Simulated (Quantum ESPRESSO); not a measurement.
# Mn3InC: which magnetic order is lowest, part 3 of 3

Aim: find out which collinear order of Mn3InC costs least.

Quantum ESPRESSO 7.5; PBE; plane waves with GBRV 1.5 PBE potentials, no spin-orbit coupling.

So far: The starting structure; Start 1: ferro +++; Run 2 (antiferro q=(1/2,1/2,1/2) +−+−+−); Run 3 (antiferro q=(0,0,1/2) +−+−+−); Run 4 (antiferro q=(0,0,1/2) +−+−−+); Run 5 (antiferro q=(0,1/2,1/2) +−+−+−).

## Step 7: Run 6, typed as ferri ++−

pw.in reads:

```
&CONTROL
  calculation = 'scf'
  prefix = 'pwscf'
  outdir = './tmp'
  pseudo_dir = './pseudo'
  disk_io = 'nowf'
/
&SYSTEM
  ibrav = 0
  celldm(1) = 8
  nat = 5
  ntyp = 4
  ecutwfc = 40
  ecutrho = 280
  nbnd = 43
  occupations = 'smearing'
  smearing = 'fd'
  degauss = 0.00367493
  nspin = 2
  starting_magnetization(1) = 0.2333
  starting_magnetization(2) = -0.2333
  starting_magnetization(3) = 0
  starting_magnetization(4) = 0
/
&ELECTRONS
  conv_thr = 1d-08
  electron_maxstep = 150
  mixing_beta = 0.3
/
ATOMIC_SPECIES
Mn1    54.9380 mn_pbe_v1.5.uspp.F.UPF
Mn2    54.9380 mn_pbe_v1.5.uspp.F.UPF
In    114.8180 in_pbe_v1.4.uspp.F.UPF
C      12.0110 c_pbe_v1.2.uspp.F.UPF
CELL_PARAMETERS alat
   0.9327369259869    0.0000000000000    0.0000000000000
   0.0000000000000    0.9327369259869    0.0000000000000
   0.0000000000000    0.0000000000000    0.9327369259869
ATOMIC_POSITIONS crystal
Mn1     0.5000000000    0.0000000000    0.0000000000
Mn1     0.0000000000    0.0000000000    0.5000000000
Mn2     0.0000000000    0.5000000000    0.0000000000
In      0.5000000000    0.5000000000    0.5000000000
C       0.0000000000    0.0000000000    0.0000000000
K_POINTS automatic
8 8 8 0 0 0
```

On the command line:

```bash
> OMP_NUM_THREADS=1 mpirun -n 4 pw.x -nk 4 -in pw.in > pw.out
```

Log:

```text
     [... lines left out ...]
Program PWSCF v.7.5 starts
     [... lines left out ...]
     number of atoms/cell      =            5
     [... lines left out ...]
     number of electrons       =        62.00
     number of Kohn-Sham states=           43
     kinetic-energy cutoff     =      40.0000  Ry
     charge density cutoff     =     280.0000  Ry
     scf convergence threshold =      1.0E-08
     [... lines left out ...]
     16 Sym. Ops., with inversion, found
     [... lines left out ...]
     number of k points=    75  Fermi-Dirac smearing, width (Ry)=  0.0037
     [... lines left out ...]
     iteration # 22     ecut=    40.00 Ry     beta= 0.30
     [... lines left out ...]
     Magnetic moment per site  (integrated on atomic sphere of radius R)
     atom   1 (R=0.192)  charge= 12.0876  magn=  1.4270
     atom   2 (R=0.192)  charge= 12.0876  magn=  1.4270
     atom   3 (R=0.192)  charge= 12.0902  magn= -2.2087
     atom   4 (R=0.272)  charge= 11.0598  magn= -0.0253
     atom   5 (R=0.192)  charge=  3.1027  magn= -0.0282
     [... lines left out ...]
     the Fermi energy is    16.3616 ev
!    total energy              =    -778.57538466 Ry
     estimated scf accuracy    <          6.0E-09 Ry
     smearing contrib. (-TS)   =      -0.00252485 Ry
     [... lines left out ...]
     total magnetization       =     0.65 Bohr mag/cell
     absolute magnetization    =     6.19 Bohr mag/cell
     convergence has been achieved in  22 iterations
```

Elapsed: 52 s, on 4 MPI ranks of Intel Xeon 6975P-C (Granite Rapids), shared host; peak memory 0.59 GiB; 3.5 min of CPU time.

This step gave:

```yaml
smearing_term_ts: 0.03435 eV
magnetization: 0.648 μB
absolute_magnetization: 6.194 μB
final_state: ferrimagnetic
largest_moment: 2.209 μB
```

## Step 8: Start 7: no spin polarisation

pw.in reads:

```
&CONTROL
  calculation = 'scf'
  prefix = 'pwscf'
  outdir = './tmp'
  pseudo_dir = './pseudo'
  disk_io = 'nowf'
/
&SYSTEM
  ibrav = 0
  celldm(1) = 8
  nat = 5
  ntyp = 3
  ecutwfc = 40
  ecutrho = 280
  nbnd = 41
  occupations = 'smearing'
  smearing = 'fd'
  degauss = 0.00367493
/
&ELECTRONS
  conv_thr = 1d-08
  electron_maxstep = 150
  mixing_beta = 0.3
/
ATOMIC_SPECIES
Mn     54.9380 mn_pbe_v1.5.uspp.F.UPF
In    114.8180 in_pbe_v1.4.uspp.F.UPF
C      12.0110 c_pbe_v1.2.uspp.F.UPF
CELL_PARAMETERS alat
   0.9327369259869    0.0000000000000    0.0000000000000
   0.0000000000000    0.9327369259869    0.0000000000000
   0.0000000000000    0.0000000000000    0.9327369259869
ATOMIC_POSITIONS crystal
Mn      0.5000000000    0.0000000000    0.0000000000
Mn      0.0000000000    0.0000000000    0.5000000000
Mn      0.0000000000    0.5000000000    0.0000000000
In      0.5000000000    0.5000000000    0.5000000000
C       0.0000000000    0.0000000000    0.0000000000
K_POINTS automatic
8 8 8 0 0 0
```

Log:

```text
     [... lines left out ...]
Program PWSCF v.7.5 starts
     [... lines left out ...]
     number of atoms/cell      =            5
     [... lines left out ...]
     number of electrons       =        62.00
     number of Kohn-Sham states=           41
     kinetic-energy cutoff     =      40.0000  Ry
     charge density cutoff     =     280.0000  Ry
     scf convergence threshold =      1.0E-08
     [... lines left out ...]
     48 Sym. Ops., with inversion, found
     [... lines left out ...]
     number of k points=    35  Fermi-Dirac smearing, width (Ry)=  0.0037
     [... lines left out ...]
     iteration # 13     ecut=    40.00 Ry     beta= 0.30
     [... lines left out ...]
     the Fermi energy is    16.0922 ev
!    total energy              =    -778.52727541 Ry
     estimated scf accuracy    <          7.7E-11 Ry
     smearing contrib. (-TS)   =      -0.00700525 Ry
     [... lines left out ...]
     convergence has been achieved in  13 iterations
```

Elapsed: 9.1 s, on 4 MPI ranks; peak memory 0.42 GiB; 35 s of CPU time.

This step gave:

```
smearing term TS : 0.09531 eV
final state      : non-magnetic (no spin polarisation)
```

## Step 9: An input with a fault

One input was spoiled on purpose, to see how the program answers.

pw.in reads:

```
&CONTROL
  calculation = 'scf'
  prefix = 'pwscf'
  outdir = './tmp'
  pseudo_dir = './pseudo'
  disk_io = 'nowf'
/
&SYSTEM
  ibrav = 0
  nat = 6
  ntyp = 3
  ecutwfc = 40
  ecutrho = 280
  nbnd = 46
  occupations = 'smearing'
  smearing = 'fd'
  degauss = 0.00367493
  nspin = 2
  starting_magnetization(1) = 0.2333
  starting_magnetization(2) = 0
  starting_magnetization(3) = 0
/
&ELECTRONS
  conv_thr = 1d-08
  electron_maxstep = 100
  mixing_beta = 0.3
/
ATOMIC_SPECIES
Mn     54.9380 mn_pbe_v1.5.uspp.F.UPF
In    114.8180 in_pbe_v1.4.uspp.F.UPF
C      12.0110 c_pbe_v1.2.uspp.F.UPF
CELL_PARAMETERS angstrom
   3.9486650000    0.0000000000    0.0000000000
   0.0000000000    3.9486650000    0.0000000000
   0.0000000000    0.0000000000    3.9486650000
ATOMIC_POSITIONS crystal
Mn      0.5000000000    0.0000000000    0.0000000000
Mn      0.0000000000    0.0000000000    0.5000000000
Mn      0.0000000000    0.5000000000    0.0000000000
In      0.5000000000    0.5000000000    0.5000000000
C       0.0000000000    0.0000000000    0.0000000000
K_POINTS automatic
8 8 8 0 0 0
```

Log:

```text
     [... lines left out ...]
Program PWSCF v.7.5 starts
     Error in routine read_cards (6):
     wrong number of columns in ATOMIC_POSITIONS
 %%%%%%%%%%%%%%%%%%%%%%%%%%%%%%%%%%%%%%%%%%%%%%%%%%%%%%%%%%%%%%%%%%%%%%%%%%%%%%
     stopping ...
```

The job ended after 0.68 s (4 MPI ranks; peak memory 0.08 GiB).

The program refused the input before any cycle.

The program's message: “read_cards (6): wrong number of columns in ATOMIC_POSITIONS”

The fault put into the input: a wrong number of atoms.

## Step 10: The states side by side

An order is kept where moments of 0.15 μB or more survive with the typed signs; meshes match where a doubled cell samples the same k points as the first cell.

Ferrimagnetic means that a moment over 0.15 μB on a transition or rare-earth metal, induced ones included, opposes the net moment. Orders:

```csv
start,final state,typed order kept,energy over the lowest (meV a seeded atom),largest site moment (μB),net moment (μB a cell of the first run),mesh matched,CPU time (s)
ferro +++,ferromagnetic,yes,0,1.875,6.064,yes,91.18
"antiferro q=(1/2,1/2,1/2) +-+-+-",antiferromagnetic,yes,24.17,1.713,0.01478,yes,834.7
"antiferro q=(0,0,1/2) +-+-+-",antiferromagnetic,yes,17.27,2.045,0,yes,902
"antiferro q=(0,0,1/2) +-+--+",antiferromagnetic,yes,23.68,2.156,0,yes,777.5
"antiferro q=(0,1/2,1/2) +-+-+-",antiferromagnetic,yes,10.18,2.247,0,yes,1041
ferri ++-,ferrimagnetic,yes,40.21,2.209,0.6477,yes,207.8
no spin polarisation,non-magnetic,-,258.4,0,0,yes,35.26
```

## Step 11: What came out

```json
{"lowest state found": "ferromagnetic (from ferro +++)", "largest site moment": "1.87 μB", "next state with moments": "antiferromagnetic, 10.2 meV a seeded atom higher", "state without moments": "258 meV a seeded atom higher"}
```

In words: This is the lowest of 7 collinear or spinless starts, no proof of the ground state.

[Logs and program files are shortened in this print: banners, set-up blocks, solver, clock and traceback lines can be left out without a mark of their own.]

[Logs are printed without paths, hosts, clocks, repeated set-up lines and the standing remarks that a program may print on its own settings, such as how far it seeks lower states.]

[Hosts, paths, dates, database ids (printed as entryN), source tags and the programs' standing remarks are cut or masked in the printed files.]

[Where a cell is said to come from a database of computed structures, the database is the Materials Project.]
